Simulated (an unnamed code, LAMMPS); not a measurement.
## Li+ BF4- in ethylene carbonate and dimethyl sulfoxide and propylene carbonate at 440 K (188 atoms): cheaper and dearer calculations compared

Aim: see how far forces, energy, pressure and gap of Li+ BF4- in ethylene carbonate and dimethyl sulfoxide and propylene carbonate at 440 K (188 atoms) move when the settings change, and what each change costs. A setting counts as converged where the r.m.s. difference of forces stays under 1 % of the r.m.s. force.

Main program and level: unnamed code; Kohn-Sham DFT, PBE+D3(BJ), PAW (set soft_2), plane waves.

## (1) Set-up

The cell holds 188 atoms: 44 C, 34 O, 76 H, 4 S, 5 B, 20 F and 5 Li. Its edges and angles: a = 13.521 Å, b = 13.521 Å, c = 13.521 Å, α = 90.0°, β = 90.0°, γ = 90.0°. 4 ethylene carbonate, 4 dimethyl sulfoxide, 6 propylene carbonate, 5 Li+, 5 BF4- placed at random, at 1.17 g/cm³; overlaps pushed apart, then 10 ps at 550 K with stiff harmonic cages for PF6 and BF4 with UFF radii; Joung-Cheatham ions (J. Phys. Chem. B 112, 9020 (2008)); MMFF94 bonds, angles, torsions, charges and radii (Halgren, J. Comput. Chem. 17, 490 (1996)) in harmonic and 12-6 forms; charges of ions scaled by 0.8. Snapshot after 30 ps at 440 K and fixed volume.

Limits known from the start: The network of contacts between molecules at the start is that of the classical potential that made the cell, and needn't be the one that DFT or experiment would give. The density was typed from a rule of thumb and may lie off the real one at this temperature. The Brillouin zone is sampled at Γ only, in a cell whose shortest periodic width is 14 Å.

## (2) How the cell was made

A classical potential makes the cell.

This step: classical MD, stiff harmonic cages for PF6 and BF4 with UFF radii; Joung-Cheatham ions (J. Phys. Chem. B 112, 9020 (2008)); MMFF94 bonds, angles, torsions, charges and radii (Halgren, J. Comput. Chem. 17, 490 (1996)) in harmonic and 12-6 forms; charges of ions scaled by 0.8 (LAMMPS 22 Jul 2025 - Update 4).

The input, in.lmp:

```
# Li+ BF4- in ethylene carbonate and dimethyl sulfoxide and propylene carbonate
units real
atom_style full
boundary p p p
bond_style harmonic
angle_style harmonic
dihedral_style opls
improper_style harmonic
special_bonds lj 0 0 0.5 coul 0 0 0.75
read_data data.lmp
neigh_modify delay 0 every 1 check yes one 4000
comm_modify cutoff 12.0
timestep 0.5
thermo_style custom step time temp pe press density
thermo_modify norm yes
# push overlapping molecules apart
pair_style soft 2.6
pair_coeff * * 0.0
variable a equal ramp(1,60)
fix ad all adapt 1 pair soft a * * v_a
velocity all create 550 706454 mom yes dist gaussian
fix lim all nve/limit 0.03
fix lan all langevin 550 550 50 706455 zero yes
thermo 1000
run 3000 post no
unfix ad
pair_style lj/cut/coul/long 9.0
pair_modify mix arithmetic tail yes
pair_coeff 1 1 0.0678 3.3680   # C
pair_coeff 2 2 0.0763 3.0430   # O
pair_coeff 3 3 0.0678 3.4070   # C
pair_coeff 4 4 0.0763 2.9870   # O
pair_coeff 5 5 0.0216 2.5400   # H
pair_coeff 6 6 0.2681 3.6400   # S
# [... 21 lines left out ...]
compute msd all msd com yes
thermo 7500
fix md all nvt temp 440 440 100
run 30000 post no
print "== T440: mean square displacement over the hold $(c_msd[4]:%.2f) A^2"
unfix md
uncompute msd
write_dump all custom T440.dump id type xs ys zs modify sort id
```

Command:

```
$ lmp -in in.lmp -log none -nocite
```

Numbers of over 12 decimals in the logs are rounded to 6 here.

The log of the run:

```text
LAMMPS (22 Jul 2025 - Update 4)
Reading data file ...
  orthogonal box = (0 0 0) to (13.52072 13.52072 13.52072)
  188 atoms
  orthogonal box = (0 0 0) to (13.52072 13.52072 13.52072)
  204 bonds
  266 angles
  292 dihedrals
  10 impropers
WARNING: Bond/angle/dihedral extent > half of periodic box length
   Step          Time           Temp          PotEng         Press         Density
         0   0              550            0.43262904     5727.6715      1.1729995
      1000   500            533.24551      1.6662         10079.17       1.1729995
      2000   1000           509.62728      1.5057494      14795.526      1.1729995
[... 46 lines left out ...]
WARNING: Bond/angle/dihedral extent > half of periodic box length
   Step          Time           Temp          PotEng         Press         Density
[... 2 lines left out ...]
     30000   29000          503.03026     -4.0734113      2329.0957      1.1729995
     37500   36500          485.41315     -4.0987516     -2391.4712      1.1729995
     45000   44000          482.97174     -4.139818       330.61202      1.1729995
     47000   46000          455.35034     -4.111688       3182.4108      1.1729995
WARNING: Bond/angle/dihedral extent > half of periodic box length
== T440: mean square displacement over the hold 19.29 A^2
```

The input also reads data.lmp (atoms, bonds and types; not printed here).

## (3) Plane-wave single point

This run is the reference for what follows, at a cutoff of 420 eV.

The input, input.yaml:

```yaml
crystal:
  lattice:
    - [13.52072, 0.0, 0.0]
    - [0.0, 13.52072, 0.0]
    - [0.0, 0.0, 13.52072]
  atoms:
    - { symbol: C, position: [0.63375, 0.85386, 0.3589] }
    - { symbol: C, position: [0.60481, 0.77275, 0.27982] }
    - { symbol: C, position: [0.4962, 0.74866, 0.28064] }
    - { symbol: O, position: [0.45045, 0.82332, 0.2241] }
    - { symbol: C, position: [0.5228, 0.84066, 0.1528] }
    - { symbol: O, position: [0.51265, 0.88887, 0.07922] }
    - { symbol: O, position: [0.61627, 0.80489, 0.18512] }
    - { symbol: H, position: [0.60749, 0.83624, 0.43005] }
    - { symbol: H, position: [0.60439, 0.92508, 0.34016] }
    - { symbol: H, position: [0.714, 0.86254, 0.35861] }
    - { symbol: H, position: [0.65159, 0.70848, 0.29494] }
    - { symbol: H, position: [0.47324, 0.67812, 0.2389] }
    - { symbol: H, position: [0.4707, 0.73922, 0.36] }
    - { symbol: C, position: [0.85925, 0.17641, 0.49157] }
    - { symbol: C, position: [0.89672, 0.12025, 0.58076] }
    - { symbol: C, position: [0.81858, 0.12117, 0.66708] }
    - { symbol: O, position: [0.75596, 0.04329, 0.63332] }
    - { symbol: C, position: [0.82057, 0.98131, 0.59542] }
    - { symbol: O, position: [0.79778, 0.89497, 0.58336] }
    - { symbol: O, position: [0.91088, 0.02021, 0.56478] }
    - { symbol: H, position: [0.91663, 0.18925, 0.43258] }
    - { symbol: H, position: [0.82689, 0.24698, 0.51605] }
    - { symbol: H, position: [0.80103, 0.13487, 0.45834] }
    - { symbol: H, position: [0.96436, 0.15638, 0.5986] }
    - { symbol: H, position: [0.85077, 0.09469, 0.73783] }
    - { symbol: H, position: [0.76934, 0.18454, 0.66795] }
    - { symbol: C, position: [0.9733, 0.80858, 0.83749] }
    - { symbol: C, position: [0.93458, 0.70456, 0.85268] }
    - { symbol: C, position: [0.9838, 0.62352, 0.8014] }
    - { symbol: O, position: [0.07588, 0.62307, 0.84764] }
    - { symbol: C, position: [0.04444, 0.63296, 0.9476] }
    - { symbol: O, position: [0.09966, 0.62044, 0.01895] }
    [... 150 atom lines left out ...]
    - { symbol: F, position: [0.00768, 0.19644, 0.87395] }
    - { symbol: Li, position: [0.30237, 0.83099, 0.23127] }
    - { symbol: Li, position: [0.87926, 0.17297, 0.96501] }
    - { symbol: Li, position: [0.74308, 0.76583, 0.62207] }
    - { symbol: Li, position: [0.3842, 0.42348, 0.36465] }
    - { symbol: Li, position: [0.13834, 0.48379, 0.08496] }
kpoints:
  mp_grid: { grid: [1, 1, 1] }
hamiltonian:
  xc: pbe
  dispersion: d3bj
scf:
  occupations: { method: fixed }
output:
  forces: true
  stress: true
  populations: true
  dos:
    method: { smearing: { sigma: 0.15 } }
    de: 0.1
    projected: { site_lists: { B: [B], C: [C], F: [F], H: [H], Li: [Li] } }
  eigenvalues: true
  write_density: true
  write_potential: true
  volumetric_format: npy
```

Command:

```
$ dft run input.yaml --threads 4 --pin off --max-ram 8192MiB --backend cpu --events-out ev --progress --plain --runs-dir out
```

The log of the run:

```text
Engine: dft, aarch64-unknown-linux-gnu
Pseudopotentials: kind: paw
Pseudopotential: C, paw, valence charge 4, recommended cutoff 420 eV (normal), C.paw
Pseudopotential: O, paw, valence charge 6, recommended cutoff 420 eV (normal), O.paw
Pseudopotential: H, paw, valence charge 1, recommended cutoff 420 eV (normal), H.paw
Pseudopotential: S, paw, valence charge 6, recommended cutoff 420 eV (normal), S.paw
Pseudopotential: B, paw, valence charge 3, recommended cutoff 420 eV (normal), B.paw
Pseudopotential: F, paw, valence charge 7, recommended cutoff 420 eV (normal), F.paw
Pseudopotential: Li, paw, valence charge 3, recommended cutoff 420 eV (normal), Li.paw
[... 5 lines on functional and potentials left out ...]
Crystal: 188 atoms, lattice volume = 2471.721 Å³
Basis set: ecut = 420 eV, 48489 PW (Γ), exchange–correlation on 192×192×192 points (8 copies of the dense FFT grid, shifted against one another)
Bands: 513, of which v1, the nominal top of the filled ones, is band 325 counted from 1 (324 counted from 0)
Symmetry: 1 space group operations
Space group: P1 (ITA 1), of the structure as read, at distance tolerance 1.4e-4 Å
k-points: 1
[... 15 lines on functional and potentials left out ...]
Initial density: superposition of atomic densities (neutral atoms: chi_scale 0, normalization atom), corrected by the library's trained network
Initial wavefunctions: pseudopotential atomic-orbital guess
Functional: x = pbe(κ = 0.804, μ = 0.219515), c = pbe(β = 0.066725)
SCF iter   1: F=—  HF=-53140.294769 eV  |F-HF|=—  |Δ(HF+E_count)|=         —  Δρ=5.89e-3  dr2=1.13e0  ethr=1.77e-3  ⟨swp⟩=5.0  Hψ=1861  notcnv=0  defer=183
preconditioner: auto → Resta (q_TF=auto, 2.184 Å⁻¹)  ε∞=2.4  [insulator: Δε(μ)=4.212 eV  Ē_g=15.779 eV  n_scr=460 (ndim 8)  ℏωp=18.4 eV  f_vac=0.344  ε∞_Penn≈2.4]
SCF iter   2: F=—  HF=-53140.053191 eV  |F-HF|=—  |Δ(HF+E_count)|=   2.42e-1  Δρ=3.34e-3  dr2=2.40e-1  ethr=1.74e-4  ⟨swp⟩=3.0  Hψ=883  notcnv=0  defer=182
SCF iter   3: F=—  HF=-53140.021242 eV  |F-HF|=—  |Δ(HF+E_count)|=   3.19e-2  Δρ=1.41e-3  dr2=7.82e-2  ethr=3.69e-5  ⟨swp⟩=2.0  Hψ=621  notcnv=0  defer=186
SCF iter   4: F=—  HF=-53140.008257 eV  |F-HF|=—  |Δ(HF+E_count)|=   1.30e-2  Δρ=4.83e-4  dr2=8.48e-3  ethr=1.20e-5  ⟨swp⟩=3.0  Hψ=616  notcnv=0  defer=186
SCF iter   5: F=—  HF=-53140.006665 eV  |F-HF|=—  |Δ(HF+E_count)|=   1.59e-3  Δρ=3.09e-4  dr2=2.44e-3  ethr=1.30e-6  ⟨swp⟩=2.0  Hψ=902  notcnv=0  defer=186
SCF iter   6: F=—  HF=-53140.006106 eV  |F-HF|=—  |Δ(HF+E_count)|=   5.58e-4  Δρ=1.26e-4  dr2=3.98e-4  ethr=3.75e-7  ⟨swp⟩=2.0  Hψ=644  notcnv=0  defer=186
SCF iter   7: F=—  HF=-53140.006001 eV  |F-HF|=—  |Δ(HF+E_count)|=   1.05e-4  Δρ=3.99e-5  dr2=3.95e-5  ethr=6.13e-8  ⟨swp⟩=2.0  Hψ=643  notcnv=0  defer=186
SCF iter   8: F=—  HF=-53140.006474 eV  |F-HF|=—  |Δ(HF+E_count)|=   4.73e-4  Δρ=2.04e-5  dr2=9.99e-6  ethr=6.08e-9  ⟨swp⟩=2.0  Hψ=657  notcnv=0  defer=185
SCF iter   9: F=—  HF=-53140.006472 eV  |F-HF|=—  |Δ(HF+E_count)|=   1.84e-6  Δρ=6.70e-6  dr2=1.25e-6  ethr=1.54e-9  ⟨swp⟩=2.0  Hψ=647  notcnv=0  defer=185
SCF iter  10: F=—  HF=-53140.006472 eV  |F-HF|=—  |Δ(HF+E_count)|=   3.73e-8  Δρ=3.62e-6  dr2=3.24e-7  ethr=1.93e-10  ⟨swp⟩=2.0  Hψ=618  notcnv=0  defer=185
SCF iter  11: F=-53140.006472 eV  HF=-53140.006472 eV  |F-HF|=1.94e-8  |Δ(HF+E_count)|=   3.69e-8  Δρ=1.32e-6  dr2=5.05e-8  ethr=1.54e-11  ⟨swp⟩=25.0  Hψ=5182  notcnv=0
SCF 1 converged in 11 iterations: F = -53140.006472 eV  dr2 = 5.05e-8
  greatest PAW one-centre occupation: 1.000 electrons in one spin orbital (limit 2), on the Li atom at site 183 (counted from 0), in its partial waves of l = 0
WARN: The input density's exchange-correlation potential varies sharply where the density is thin. Do not read a vacuum level from v_tot or v_xc, or from such a field of the output density. On a cell that repeats whose density bears no net charge and no dipole along the vacuum's axis use v_es (v_loc + v_h of the components); [...]
SCF converged after 11 iterations
Free energy (F): -53140.006472 eV
Harris-Foulkes:  -53140.006472 eV  (|F-HF|=1.94e-8)
Internal energy: -53140.006472 eV  (E = F + TS)
E sigma→0 (E₀):  -53140.006472 eV
Fermi energy:    -0.918515 eV
--- Per-component energies (eV) ---
  E_band       = -6391.405810
  E_kinetic    = 15977.406897
  E_local      = -69109.940906  (includes V_loc(G=0)·N_el)
  E_nonlocal   = 4439.092436
  E_hartree    = 27315.897882
  E_xc         = -7481.983654
  E_vxc        = -9322.426505  (∫ρ·V_xc dr)
  E_paw        = -16716.107991  (= ΣΔE_a)
  E_vpaw       = -3007.349090  (= ΣTr[D̂ρ^β])
  E_aug_tail   = 0.021300  (compensation charges beyond the density's cutoff)
  E_ewald      = -7555.642147
  E_disp       = -8.750289  (pairwise vdW)
  E_smearing   = -0.000000  (= −TS)
  E_closure    = -0.000000  (closes the sum)
  Σ components = -53140.006472   (vs F -53140.006472, Δ=0.00e0)
--- Forces (eV/Å), atoms counted from 1 ---
  atom   1  C      0.51001760    -0.49630787    -2.05593161
  atom   2  C     -0.08509512    -0.12051649     3.16016712
  atom   3  C     -0.94838733    -3.43622072     2.00201338
  atom   4  O      1.10031519     0.72833737    -0.77982678
  atom   5  C      1.13884169     1.54100486    -0.44919299
  atom   6  O     -0.02849516    -0.42825726     0.38522352
  atom   7  O     -1.22945984     1.32528488    -2.83645000
  atom   8  H     -0.29877443    -0.59209694     1.38864145
  atom   9  H     -0.57420107     0.76808092    -0.42942760
  atom  10  H      0.13035062    -0.16854623     0.21839606
  atom  11  H     -0.06045824    -0.25237077    -0.16483244
  atom  12  H      0.87772131     0.70429291     0.95882917
  atom  13  H     -0.26139628     0.63056186    -1.16426992
  atom  14  C      0.42262108     0.34944814    -0.66437059
[...]
atom 187  Li    -0.27106582    -0.35384249    -0.63267716
  atom 188  Li     0.16864306     0.09866628    -0.41327992
  max |Σ_I F_I| component: 2.11e-4 eV/Å
--- Stress (GPa, compression-positive) ---
        1.258491      -0.484365      -0.153027
       -0.484364       2.780776      -0.833230
       -0.153026      -0.833231       2.216611
  P = ⅓ Tr σ = 2.0853 GPa (20.853 kbar)
--- Band table (eV) ---
  k-point 0: bands = ["-44.9069", "-44.6917", "-44.5024", "-44.2158", [... 497 levels ...], "10.1363", "10.1700", "10.2234", "10.2559", "10.2652", "10.2887", "10.3172", "10.3907", "10.4011", "10.4232", "10.4666", "10.5043"]
--- Löwdin populations: 188 sites ---
  site symbol       q [e]
     0      C      4.4985
     1      C      3.8945
     2      C      4.0588
[...]
187     Li      2.2126
  spilling = 0.012614 (of n_electrons = 650.000000)
```

The job ended after 59 s (4 threads of Arm Neoverse V2, shared host; peak memory 3.6 GiB).

The program notes that the exchange-correlation potential is rough where the density is thin.

Read from the output:

* free energy: -53140.0065 eV
* free energy per atom: -282.6596 eV/atom
* SCF cycles: 11
* pressure: 2.085 GPa
* r.m.s. force component: 1.135 eV/Å
* longest force: 4.468 eV/Å
* Fermi energy: -0.9185 eV
* gap (highest filled to lowest empty level): 4.072 eV
* spilling of the projection: 0.01261

The r.m.s. force component of 1.1 eV/Å and the pressure of 2.1 GPa set the scale for the differences below.

## (4) Cutoff 500 eV

A higher cutoff tests whether the basis of the reference is converged. It goes from 420 to 500 eV.

input.yaml, as its differences from that of step 3:

```diff
@@ -17,3 +17,3 @@
   stress: true
-  populations: true
+  populations: intrinsic
   dos:
@@ -23,4 +23,3 @@
   eigenvalues: true
-  write_density: true
-  write_potential: true
-  volumetric_format: npy
+basis:
+  ecutwfc: "500 eV"
```

The log of the run:

```text
[...]
Crystal: 188 atoms, lattice volume = 2471.721 Å³
Basis set: ecut = 500 eV, 62669 PW (Γ), exchange–correlation on 200×200×200 points (8 copies of the dense FFT grid, shifted against one another)
Bands: 513, of which v1, the nominal top of the filled ones, is band 325 counted from 1 (324 counted from 0)
Symmetry: 1 space group operations
[...]
k-points: 1
[...]
SCF iter   1: F=—  HF=-53140.837835 eV  |F-HF|=—  |Δ(HF+E_count)|=         —  Δρ=5.96e-3  dr2=1.13e0  ethr=1.77e-3  ⟨swp⟩=5.0  Hψ=1861  notcnv=0  defer=183
[...]
SCF iter  10: F=—  HF=-53140.547052 eV  |F-HF|=—  |Δ(HF+E_count)|=   1.02e-8  Δρ=3.59e-6  dr2=3.21e-7  ethr=1.95e-10  ⟨swp⟩=2.0  Hψ=618  notcnv=0  defer=186
SCF iter  11: F=-53140.547052 eV  HF=-53140.547052 eV  |F-HF|=1.85e-8  |Δ(HF+E_count)|=   3.02e-8  Δρ=1.33e-6  dr2=5.10e-8  ethr=1.54e-11  ⟨swp⟩=19.0  Hψ=4041  notcnv=0
SCF 1 converged in 11 iterations: F = -53140.547052 eV  dr2 = 5.10e-8
[...]
SCF converged after 11 iterations
Free energy (F): -53140.547052 eV
[...]
Internal energy: -53140.547052 eV  (E = F + TS)
E sigma→0 (E₀):  -53140.547052 eV
Fermi energy:    -0.918542 eV
[...]
Σ components = -53140.547052   (vs F -53140.547052, Δ=0.00e0)
--- Forces (eV/Å), atoms counted from 1 ---
  atom   1  C      0.51152634    -0.48897828    -2.04942853
  atom   2  C     -0.07697013    -0.12777238     3.15841822
  atom   3  C     -0.95466919    -3.44201531     2.00536049
  atom   4  O      1.09792283     0.72867190    -0.77955164
[...]
atom 188  Li     0.16870259     0.09900156    -0.41321073
  max |Σ_I F_I| component: 1.80e-4 eV/Å
--- Stress (GPa, compression-positive) ---
        1.250774      -0.485624      -0.152865
       -0.485622       2.770262      -0.833989
       -0.152864      -0.833990       2.207817
  P = ⅓ Tr σ = 2.0763 GPa (20.763 kbar)
--- Band table (eV) ---
[...]
--- intrinsic populations: 188 sites ---
  site symbol       q [e]
     0      C      4.5718
     1      C      3.9544
     2      C      4.1213
[...]
187     Li      2.2135
  spilling = -0.000000 (of n_electrons = 650.000000)
```

The job ended after 71 s (4 threads; peak memory 4.4 GiB).

Forces differ from the reference by 3.8 meV/Å r.m.s., 0.33 % of their size, within a tolerance of 1 %; the energy by -2.9 meV/atom.

## (5) Functional revPBE+D3(BJ)

This functional strengthens the gradient correction of exchange, which tends to weaken binding against PBE. Besides, the parameters of the dispersion term change with the functional.

This step: Kohn-Sham DFT, revPBE+D3(BJ), PAW (set soft_2), plane waves (unnamed code).

input.yaml, as its differences from that of step 4:

```diff
@@ -10,3 +10,3 @@
 hamiltonian:
-  xc: pbe
+  xc: revpbe
   dispersion: d3bj
@@ -23,3 +23 @@
   eigenvalues: true
-basis:
-  ecutwfc: "500 eV"
```

The log of the run:

```text
[...]
Crystal: 188 atoms, lattice volume = 2471.721 Å³
Basis set: ecut = 420 eV, 48489 PW (Γ), exchange–correlation on 192×192×192 points (8 copies of the dense FFT grid, shifted against one another)
Bands: 513, of which v1, the nominal top of the filled ones, is band 325 counted from 1 (324 counted from 0)
Symmetry: 1 space group operations
[...]
k-points: 1
[...]
SCF iter   1: F=—  HF=-53291.680780 eV  |F-HF|=—  |Δ(HF+E_count)|=         —  Δρ=6.81e-3  dr2=1.31e0  ethr=1.77e-3  ⟨swp⟩=5.0  Hψ=1861  notcnv=0  defer=183
[...]
SCF iter  10: F=—  HF=-53291.401585 eV  |F-HF|=—  |Δ(HF+E_count)|=   1.89e-6  Δρ=3.72e-6  dr2=3.35e-7  ethr=2.16e-10  ⟨swp⟩=2.0  Hψ=618  notcnv=0  defer=186
SCF iter  11: F=-53291.401585 eV  HF=-53291.401585 eV  |F-HF|=1.39e-7  |Δ(HF+E_count)|=   3.99e-7  Δρ=1.32e-6  dr2=4.52e-8  ethr=1.54e-11  ⟨swp⟩=21.0  Hψ=3791  notcnv=0
SCF 1 converged in 11 iterations: F = -53291.401585 eV  dr2 = 4.52e-8
[...]
SCF converged after 11 iterations
Free energy (F): -53291.401585 eV
[...]
Internal energy: -53291.401585 eV  (E = F + TS)
E sigma→0 (E₀):  -53291.401585 eV
Fermi energy:    -0.824307 eV
[...]
Σ components = -53291.401585   (vs F -53291.401585, Δ=0.00e0)
--- Forces (eV/Å), atoms counted from 1 ---
  atom   1  C      0.54273619    -0.38403787    -1.94681448
  atom   2  C      0.02413572    -0.26970651     3.27255954
  atom   3  C     -1.03457532    -3.65133312     2.15333679
  atom   4  O      0.95496578     0.82129292    -0.73459627
[...]
atom 188  Li     0.18692156     0.07592878    -0.39867811
  max |Σ_I F_I| component: 2.04e-4 eV/Å
--- Stress (GPa, compression-positive) ---
        1.939644      -0.507740      -0.135951
       -0.507739       3.446382      -0.826827
       -0.135950      -0.826829       2.997901
  P = ⅓ Tr σ = 2.7946 GPa (27.946 kbar)
--- Band table (eV) ---
[...]
--- intrinsic populations: 188 sites ---
  site symbol       q [e]
     0      C      4.5654
     1      C      3.9525
     2      C      4.1167
[...]
187     Li      2.2066
  spilling = 0.000000 (of n_electrons = 650.000000)
```

Elapsed: 58 s, on 4 threads; peak memory 3.6 GiB; 3.7 min of CPU time.

Forces differ from the reference by 85 meV/Å r.m.s., 7.5 % of their size; the pressure by +0.71 GPa and the gap by +0.082 eV.

(Part 1 of 3 ends here.)

[Logs are printed without paths, hosts, clocks, repeated set-up lines and the standing remarks that a program may print on its own settings, such as how far it seeks lower states.]

[Hosts, paths, dates, database ids (printed as entryN), source tags and the programs' standing remarks are cut or masked in the printed files.]

[The MMFF94 radii named for the starting cell were scaled by 0.96; in molecules described by MMFF94, hydrogen bound to N, O or S took a small fixed 12-6 site in their place.]
